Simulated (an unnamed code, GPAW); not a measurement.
# Accuracy in the optics of RbGeF3 (model structure), part 2 of 2

Settings are changed, step by step, from a base run on RbGeF3 (model structure). The cell was made here by substitution or stacking, whether or not such a phase is known. It was built so: All Cs replaced by Rb and Pb replaced by Ge in the Pm-3m structure of CsPbF3. The cell is first relaxed with the unnamed code.

GPAW 26.7.0; DFT, RPBE, plane-wave PAW (GPAW data sets), scalar-relativistic, RPA, optical limit.

So far, electronic dielectric constant ε∞, mean over x, y and z (by symmetry where fewer were run): step 5 (dielectric function, RPA) 3.13.

## Step 8: Another setting tried

In this try the input is made faulty on purpose, to show what that does.

Contents of df.py:

```python
from gpaw.response.df import DielectricFunction

df = DielectricFunction('full.gpw', frequencies={'type': 'nonlinear', 'domega0': 0.03, 'omega2': 8},
                        ecut=80,
                        eta=0.1,
                        nbands=18,
                        txt='df.txt')
for direction in ['x']:
    df.get_dielectric_function(xc='RPA', direction=direction, filename=f'df_{direction}.csv')
```

The run is started by

```console
OMP_NUM_THREADS=1 python df.py
```

Numbers of over 12 decimals in the logs are rounded to 6 here.

The program printed:

```text
Using integrator: PointIntegrator
NonLinearFrequencyDescriptor(from 0.000 to 31.069 eV, 398 points)
Nonperiodic BCs:  [False False False]
Using integrator: PointIntegrator
NonLinearFrequencyDescriptor(from 0.000 to 31.069 eV, 398 points)
Nonperiodic BCs:  [False False False]

Calculating chi0 body with:
    Ground state adapter containing:
    Number of spins: 1
    Number of kpoints: 216
    Number of irreducible kpoints: 20
    Number of completely occupied states: 17
    Number of partially occupied states: 17

    Linear response parametrization:
    q_c: [0.0, 0.0, 0.0]
    Number of frequency points: 398
    Planewave cutoff: 80.0
    Number of bands: 18
    Number of planewaves: 171
    Broadening (eta): 0.1

Integrating chi0 body.

Symmetries of q_c:
    Direct symmetries (Uq -> q): 48
    Indirect symmetries (TUq -> q): 0
In total 48 allowed symmetries.

20 groups of equivalent kpoints. 90.740741% reduction.

Integral kind: spectral function

Calculating chi0 optical extensions with:
    Ground state adapter containing:
    Number of spins: 1
    Number of kpoints: 216
    Number of irreducible kpoints: 20
    Number of completely occupied states: 17
    Number of partially occupied states: 17

    Linear response parametrization:
    Number of frequency points: 398
    Planewave cutoff: 80.0
    Number of bands: 18
    Number of planewaves: 171
    Broadening (eta): 0.1
Integrating chi0 head and wings.

Symmetries of q_c:
    Direct symmetries (Uq -> q): 48
    Indirect symmetries (TUq -> q): 0
In total 48 allowed symmetries.

20 groups of equivalent kpoints. 90.740741% reduction.

Integral kind: spectral function wings
```

The run finished. A setting was moved off its sound value on purpose, so it serves as a test and not as the result.

The fault put into the input: too few bands in the response.

The base run's input doesn't have this fault.

ε∞ goes from 3.13 to 2.04.

The Im ε has structure finer than the step of the table below, so its rows give means over 0.5 eV, whole bins alone (the curve runs from 0 to 15.0 eV). Peaks (eV: height): sound run 3.64: 2.20, 4.16: 3.68, 4.84: 2.95, 5.32: 2.72, 6.18: 2.27, 7.21: 2.40, 8.39: 2.35; this run 2.86: 1.11, 3.43: 1.89, 4.16: 3.44, 4.42: 2.62, 5.03: 2.41, 6.18: 2.34, 7.21: 1.20.

The runs together. Table of Im ε by photon energy; means over each step:

```tsv
photon energy (eV)	sound run	this run
0.5	0.00921	0.00584
1.0	0.0215	0.0133
1.5	0.0461	0.0268
2.0	0.254	0.109
2.5	0.518	0.248
3.0	1.17	0.673
3.5	1.73	1.34
4.0	2.34	1.85
4.5	2.20	2.03
5.0	2.59	2.11
5.5	1.93	1.20
6.0	1.69	1.55
6.5	1.32	1.10
7.0	1.81	0.953
7.5	1.67	0.985
8.0	1.40	0.553
8.5	1.80	0.500
9.0	0.829	0.176
9.5	0.602	0.0513
10.0	0.684	0.0385
10.5	0.799	0.0448
11.0	0.767	0.0184
11.5	1.04	0.0276
12.0	1.44	0.0680
12.5	1.14	0.272
13.0	0.894	0.0647
13.5	0.860	0.0747
14.0	1.19	0.114
14.5	1.00	0.0325
```

## Step 9: Bootstrap kernel with scissors of 0.5 eV

A long-range kernel whose strength is iterated with ε.

This step: DFT, RPBE, plane-wave PAW (GPAW data sets), scalar-relativistic, linear-response TDDFT with the bootstrap kernel, optical limit (GPAW 26.7.0).

Contents of df.py:

```python
from gpaw.response.df import DielectricFunction

df = DielectricFunction('full.gpw', frequencies={'type': 'nonlinear', 'domega0': 0.03, 'omega2': 8},
                        ecut=80,
                        eta=0.1,
                        nbands=50,
                        eshift=0.5,
                        txt='df.txt')
for direction in ['x']:
    df.get_dielectric_function(xc='Bootstrap', direction=direction, filename=f'df_{direction}.csv')
```

The run is started by

```console
OMP_NUM_THREADS=1 python df.py
```

The program printed:

```text
Using integrator: PointIntegrator
NonLinearFrequencyDescriptor(from 0.000 to 53.065 eV, 473 points)
Nonperiodic BCs:  [False False False]
Using integrator: PointIntegrator
NonLinearFrequencyDescriptor(from 0.000 to 53.065 eV, 473 points)
Nonperiodic BCs:  [False False False]

Calculating chi0 body with:
    Ground state adapter containing:
    Number of spins: 1
    Number of kpoints: 216
    Number of irreducible kpoints: 20
    Number of completely occupied states: 17
    Number of partially occupied states: 17

    Linear response parametrization:
    q_c: [0.0, 0.0, 0.0]
[...]
Calculating chi0 optical extensions with:
    Ground state adapter containing:
    Number of spins: 1
    Number of kpoints: 216
    Number of irreducible kpoints: 20
    Number of completely occupied states: 17
    Number of partially occupied states: 17

    Linear response parametrization:
    Number of frequency points: 473
    Planewave cutoff: 80.0
    Number of bands: 50
    Number of planewaves: 171
    Broadening (eta): 0.1
Integrating chi0 head and wings.

Symmetries of q_c:
    Direct symmetries (Uq -> q): 48
    Indirect symmetries (TUq -> q): 0
In total 48 allowed symmetries.

20 groups of equivalent kpoints. 90.740741% reduction.

Integral kind: spectral function wings
```

Read-outs, printed or worked out from the files:

```
electronic dielectric constant ε∞, mean over x, y and z (by symmetry where fewer were run) : 3.628
```

The Im ε has structure finer than the step of the table below, so its rows give means over 0.5 eV, whole bins alone (the curve runs from 0 to 15.0 eV). Peaks (eV: height): base run 3.64: 2.20, 4.16: 3.68, 4.84: 2.95, 5.32: 2.72, 6.18: 2.27, 7.21: 2.40, 8.39: 2.35; bootstrap kernel with scissors of 0.5 eV 3.34: 4.63, 3.89: 4.68, 4.61: 5.85, 5.27: 3.99, 6.49: 2.42, 7.67: 2.66, 8.83: 2.28.

The runs together. The Im ε by photon energy; means over each step:

```tsv
photon energy (eV)	base run	bootstrap kernel with scissors of 0.5 eV
0.5	0.00921	0.0111
1.0	0.0215	0.0249
1.5	0.0461	0.0467
2.0	0.254	0.0974
2.5	0.518	0.601
3.0	1.17	1.27
3.5	1.73	2.50
4.0	2.34	3.70
4.5	2.20	4.22
5.0	2.59	2.95
5.5	1.93	3.11
6.0	1.69	1.92
6.5	1.32	1.99
7.0	1.81	1.43
7.5	1.67	2.16
8.0	1.40	1.59
8.5	1.80	1.57
9.0	0.829	1.62
9.5	0.602	0.752
10.0	0.684	0.605
10.5	0.799	0.764
11.0	0.767	0.889
11.5	1.04	0.893
12.0	1.44	1.24
12.5	1.14	1.56
13.0	0.894	1.13
13.5	0.860	0.899
14.0	1.19	0.983
14.5	1.00	1.31
```

ε∞ goes from 3.13 to 3.63. Kernel and scissors change together here, so their effects are mixed.

## Step 10: Result

Missteps, static runs and runs along another axis are left out of this table.

The runs compared:

```tsv
no.	run	electronic dielectric constant ε∞, mean over x, y and z (by symmetry where fewer were run)
1	dielectric function, RPA	3.127
2	fewer bands	2.987
3	local-field cutoff, 15 eV	3.264
4	bootstrap kernel with scissors of 0.5 eV	3.628
```

## Step 11: What came out

* electronic dielectric constant ε∞, mean over x, y and z (by symmetry where fewer were run) (RPA): 3.13

ε∞, missteps apart, moves most in “bootstrap kernel with scissors of 0.5 eV” (+16 %), “fewer bands” (-4 %) and “local-field cutoff, 15 eV” (+4 %). On the mesh the gap is 2.26 eV and the least direct gap 2.26 eV. Across the runs of step 10 the electronic dielectric constant ε∞, mean over x, y and z (by symmetry where fewer were run) runs from 2.99 (fewer bands) to 3.63 (bootstrap kernel with scissors of 0.5 eV). In the base spectrum excitons and phonon-assisted transitions are missing; RPBE gaps are as a rule too small, which pulls the onset down and ε∞ up. Long-range and bootstrap kernels model the attraction of electron and hole only roughly. The cell grew by 13 % in the relaxation, which can come from the guessed start or, where layers or molecules are weakly bound, from the missing dispersion term; a larger cell lowers ε. In this version of GPAW the matrix elements of the optical limit are incomplete, which can lower ε − 1 by up to a tenth where first-row anions or d states rule, and shift it by more in d metals. In the base run the sum runs over mesh points 0.23 Å⁻¹ apart with no interpolation, so peaks are partly noise of the mesh and static values carry its error.

[Machine, clock and banner lines and Python warnings are left out of the logs.]

[Logs are printed without paths, hosts, clocks, repeated set-up lines and the standing remarks that a program may print on its own settings, such as how far it seeks lower states.]

[Hosts, paths, dates, database ids (printed as entryN), source tags and the programs' standing remarks are cut or masked in the printed files.]
